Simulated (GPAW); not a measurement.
# Energy-loss spectra of BAs at finite momentum

What would EELS show for BAs at finite q?

Main program and level: GPAW 26.7.0; DFT, PBE, plane-wave PAW (GPAW data sets), scalar-relativistic, RPA, finite momentum transfer.

## Step 1: Set-up

The structure is cubic, space group F-43m (No. 216). The conventional cell has a = 4.777 Å, b = 4.777 Å, c = 4.777 Å, α = 90.00°, β = 90.00°, γ = 90.00°. As has 4 B at 2.07 Å nearest. Nearest to B lie 4 As at 2.07 Å. Farther neighbours are not listed.

## Step 2: Ground state

The self-consistent density comes first; it also tells whether there is a gap, which decides the occupations and the need for a Drude term.

This step: DFT, PBE, plane-wave PAW (GPAW data sets), scalar-relativistic, ground state (GPAW 26.7.0).

File gs.py:

```python
from ase import Atoms
from ase.dft.bandgap import bandgap
from gpaw import GPAW, PW, FermiDirac

atoms = Atoms(['As', 'B'],
              cell=[[0.000000000000, 2.388500000000, 2.388500000000],
                    [2.388500000000, 0.000000000000, 2.388500000000],
                    [2.388500000000, 2.388500000000, 0.000000000000]],
              scaled_positions=[[0.750000000000, 0.750000000000, 0.750000000000],
                                [0.000000000000, 0.000000000000, 0.000000000000]],
              pbc=[True, True, True])
atoms.calc = GPAW(mode=PW(500), xc='PBE', kpts={'size': (8, 8, 8), 'gamma': True},
                  occupations=FermiDirac(0.05), maxiter=150, txt='gs.txt')
print('energy (eV)', atoms.get_potential_energy())
print('Fermi level (eV)', atoms.calc.get_fermi_level())
print('valence electrons', atoms.calc.get_number_of_electrons())
print('gap (eV)', bandgap(atoms.calc, output=None)[0])
print('direct gap (eV)', bandgap(atoms.calc, direct=True, output=None)[0])
atoms.calc.write('gs.gpw')
```

Launch:

```console
OMP_NUM_THREADS=1 python gs.py
```

Numbers of over 12 decimals in the logs are rounded to 6 here.

What it wrote:

```text
__  _  _
 | _ |_)|_||  |
 |__||  | ||/\| - 26.7.0

Versions:
  Python: 3.12.14
  ASE:    3.29.0
  Numpy:  2.5.5
  Scipy:  1.18.1
  Libxc:  7.0.0

Input parameters:
  mode=PW(ecut=500.0),
  kpts=MonkhorstPack(size=(8, 8, 8), gamma=True),
  maxiter=150,
  occupations=Occupations(name='fermi-dirac', width=0.05, fixmagmom=False),
  xc=XC(name='PBE')

Diagonalizing LCAO Hamiltonian
Converting LCAO to pw mode

[...]
|          6 |        11.270 |     0.000 |
|          7 |        12.707 |     0.000 |

Gap: 1.198 eV
Transition (v -> c):
  (s=0, k=0, n=3, [0.00, 0.00, 0.00]) -> (s=0, k=12, n=4, [0.38, 0.38, 0.00])
Direct/indirect transitions are different
Direct gap: 3.293 eV
Transition at: (s=0, k=0, n=3, [0.00, 0.00, 0.00])

--- standard output ---
energy (eV) -11.392067
Fermi level (eV) 8.558514
valence electrons 8.0
gap (eV) 1.197699
direct gap (eV) 3.292756
[key lines of the parts left out:]
Converged in 8 steps
Free energy:     -11.392067
dipole moment: (-3.209793, -3.209793, -3.209793)  # |e|*Ang
```

Wall time 5.3 s (1 thread of Arm Neoverse V1, shared host); peak memory 0.12 GiB.

Numbers from this step:

- energy: -11.39 eV
- Fermi energy: 8.559 eV
- gap on the k-mesh: 1.198 eV
- direct gap on the mesh: 3.293 eV
- electrons: 8

There is a gap, 1.20 eV on this mesh (points off the mesh can give less).

## Step 3: Bands for the response

At the fixed density, many empty bands are solved on the mesh of the response, since the spectrum sums over them.

This step: DFT, PBE, plane-wave PAW (GPAW data sets), scalar-relativistic, bands at fixed density (GPAW 26.7.0).

File nscf.py:

```python
from ase.dft.bandgap import bandgap
from gpaw import GPAW, FermiDirac

calc = GPAW('gs.gpw').fixed_density(kpts={'size': (12, 12, 12), 'gamma': True}, nbands=26, convergence={'bands': 20},
                                    occupations=FermiDirac(0.001), txt='nscf.txt')
print('gap (eV)', bandgap(calc, output=None)[0])
print('direct gap (eV)', bandgap(calc, direct=True, output=None)[0])
print('top band over the Fermi level (eV)', min(calc.get_eigenvalues(kpt=k)[19] for k in range(len(calc.get_ibz_k_points()))) - calc.get_fermi_level())
calc.write('full.gpw', mode='all')
```

Launch:

```console
OMP_NUM_THREADS=1 python nscf.py
```

What it wrote:

```text
Diagonalizing LCAO Hamiltonian
Converting LCAO to pw mode
convergence criteria:
- Maximum integral of absolute [eigenst]ate change: 4e-08 eV^2 / valence electron
maximum number of iterations: 150

SCF iterations
|iter     |      energy | eigst |  dens |
|iter:   1||             | +3.20 |       |
|iter:   2||             | +1.51 |       |
|iter:   3||             | -0.80 |       |
|iter:   4||             | -2.47 |       |
|iter:   5||             | -4.36 |       |
|iter:   6||             | -5.86 |       |
|iter:   7||             | -7.16 |       |
|iter:   8||             | -8.16c|       |
SCF steps: 8
  __  _  _
 | _ |_)|_||  |
 |__||  | ||/\| - 26.7.0

Versions:
  Python: 3.12.14
  ASE:    3.29.0
  Numpy:  2.5.5
  Scipy:  1.18.1
  Libxc:  7.0.0

Input parameters:
  mode=PW(ecut=500.0),
  convergence={'bands': 20},
  gpts=array([18, 18, 18]),
  kpts=MonkhorstPack(size=(12, 12, 12), gamma=True),
  maxiter=150,
  nbands=26,
  occupations=Occupations(name='fermi-dirac', width=0.001, fixmagmom=False),
  parallel={},
  xc=XC(name='PBE')

--- standard output ---
gap (eV) 1.190634
direct gap (eV) 3.292756
top band over the Fermi level (eV) 26.810506
```

Elapsed: 24 s, on 1 thread; peak memory 0.16 GiB.

Read-outs, printed or worked out from the files:

```
gap on the k-mesh : 1.191 eV
```

## Step 4: Loss at finite momentum

At finite momentum transfer the loss function −Im 1/ε shows plasmons and single-particle transitions.

This step: DFT, PBE, plane-wave PAW (GPAW data sets), scalar-relativistic, RPA, finite momentum transfer (GPAW 26.7.0).

File eels.py:

```python
import numpy as np
from gpaw.response.df import DielectricFunction

df = DielectricFunction('full.gpw', frequencies={'type': 'nonlinear', 'domega0': 0.03, 'omega2': 8},
                        ecut=60,
                        eta=0.1,
                        nbands=20,
                        txt='df.txt')
for i, q_c in enumerate([[0.0833333333, 0.0000000000, 0.0000000000], [0.2500000000, 0.0000000000, 0.0000000000], [0.5000000000, 0.0000000000, 0.0000000000]]):
    df.get_eels_spectrum(xc='RPA', q_c=np.array(q_c), filename=f'eels_{i}.csv')
```

Launch:

```console
OMP_NUM_THREADS=1 python eels.py
```

What it wrote:

```text
Using integrator: PointIntegrator
NonLinearFrequencyDescriptor(from 0.000 to 51.418 eV, 469 points)
Nonperiodic BCs:  [False False False]
Using integrator: PointIntegrator
NonLinearFrequencyDescriptor(from 0.000 to 51.418 eV, 469 points)
Nonperiodic BCs:  [False False False]

Calculating chi0 body with:
    Ground state adapter containing:
    Number of spins: 1
    Number of kpoints: 1728
    Number of irreducible kpoints: 72
    Number of completely occupied states: 4
    Number of partially occupied states: 4

    Linear response parametrization:
    q_c: [0.0833333333, 0.0, 0.0]
    Number of frequency points: 469
    Planewave cutoff: 60.0
    Number of bands: 20
    Number of planewaves: 27
    Broadening (eta): 0.1

Integrating chi0 body.

Symmetries of q_c:
    Direct symmetries (Uq -> q): 6
    Indirect symmetries (TUq -> q): 0
In total 6 allowed symmetries.

364 groups of equivalent kpoints. 78.935185% reduction.

Integral kind: spectral function
```

Elapsed: 15 s, on 1 thread; peak memory 0.22 GiB.

Read-outs, printed or worked out from the files:

```
centre of weight of the strongest loss peak in the window : 21.99 eV
```

The loss function −Im 1/ε(q,E) has structure finer than the step of the table below, so its rows give means over 1 eV, whole bins alone (the curve runs from 0 to 26.8 eV). Peaks (eV: height): q = 0.19 Å⁻¹ 22.2: 3.97; q = 0.57 Å⁻¹ 22.4: 4.07; q = 1.14 Å⁻¹ 22.0: 1.86, 24.2: 1.86, 26.1: 1.86.

The momentum lies along (-0.58, 0.58, 0.58); shown as far as the bands summed reach, 27 eV. The loss function −Im 1/ε(q,E) by energy loss; means over each step:

| energy loss (eV) | q = 0.19 Å⁻¹ | q = 0.57 Å⁻¹ | q = 1.14 Å⁻¹ |
| --- | --- | --- | --- |
| 1 | 6.4e-4 | 5.6e-4 | 3.9e-4 |
| 2 | 0.00144 | 0.00135 | 8.9e-4 |
| 3 | 0.00568 | 0.00728 | 0.00339 |
| 4 | 0.0187 | 0.0150 | 0.0115 |
| 5 | 0.0299 | 0.0281 | 0.0172 |
| 6 | 0.0379 | 0.0353 | 0.0391 |
| 7 | 0.0740 | 0.0439 | 0.0477 |
| 8 | 0.0906 | 0.0611 | 0.0582 |
| 9 | 0.0876 | 0.0960 | 0.0800 |
| 10 | 0.168 | 0.118 | 0.0993 |
| 11 | 0.224 | 0.189 | 0.144 |
| 12 | 0.252 | 0.260 | 0.163 |
| 13 | 0.367 | 0.344 | 0.206 |
| 14 | 0.450 | 0.389 | 0.303 |
| 15 | 0.561 | 0.505 | 0.328 |
| 16 | 0.740 | 0.569 | 0.376 |
| 17 | 1.11 | 0.710 | 0.401 |
| 18 | 1.55 | 0.942 | 0.433 |
| 19 | 2.08 | 1.27 | 0.512 |
| 20 | 2.37 | 1.69 | 0.673 |
| 21 | 3.20 | 2.31 | 1.07 |
| 22 | 3.77 | 3.82 | 1.64 |
| 23 | 3.52 | 3.63 | 1.60 |
| 24 | 2.22 | 2.41 | 1.68 |
| 25 | 1.14 | 1.82 | 1.55 |
| 26 | 0.721 | 1.12 | 1.73 |

## Step 5: Summary of results

```json
{
 "centre of weight of the strongest loss peak in the window (loss at finite momentum, q = 0.19 per Å)": "22.0 eV"
}
```

At q = 0.19 Å⁻¹ the loss function has distinct maxima near 22.1 eV and 23.3 eV. Heights and fine structure depend on the k-mesh and the broadening typed. The window ends at 27 eV, and stronger loss can lie above it. Excitons are missing, and the PBE gap sets the onset of loss too low as a rule. Besides steps told in other documents, this task had 1 run with a known fault of program or setting; those not told in a step above aren't shown.

[Machine, clock and banner lines and Python warnings are left out of the logs.]

[Logs are printed without paths, hosts, clocks, repeated set-up lines and the standing remarks that a program may print on its own settings, such as how far it seeks lower states.]

[Hosts, paths, dates, database ids (printed as entryN), source tags and the programs' standing remarks are cut or masked in the printed files.]
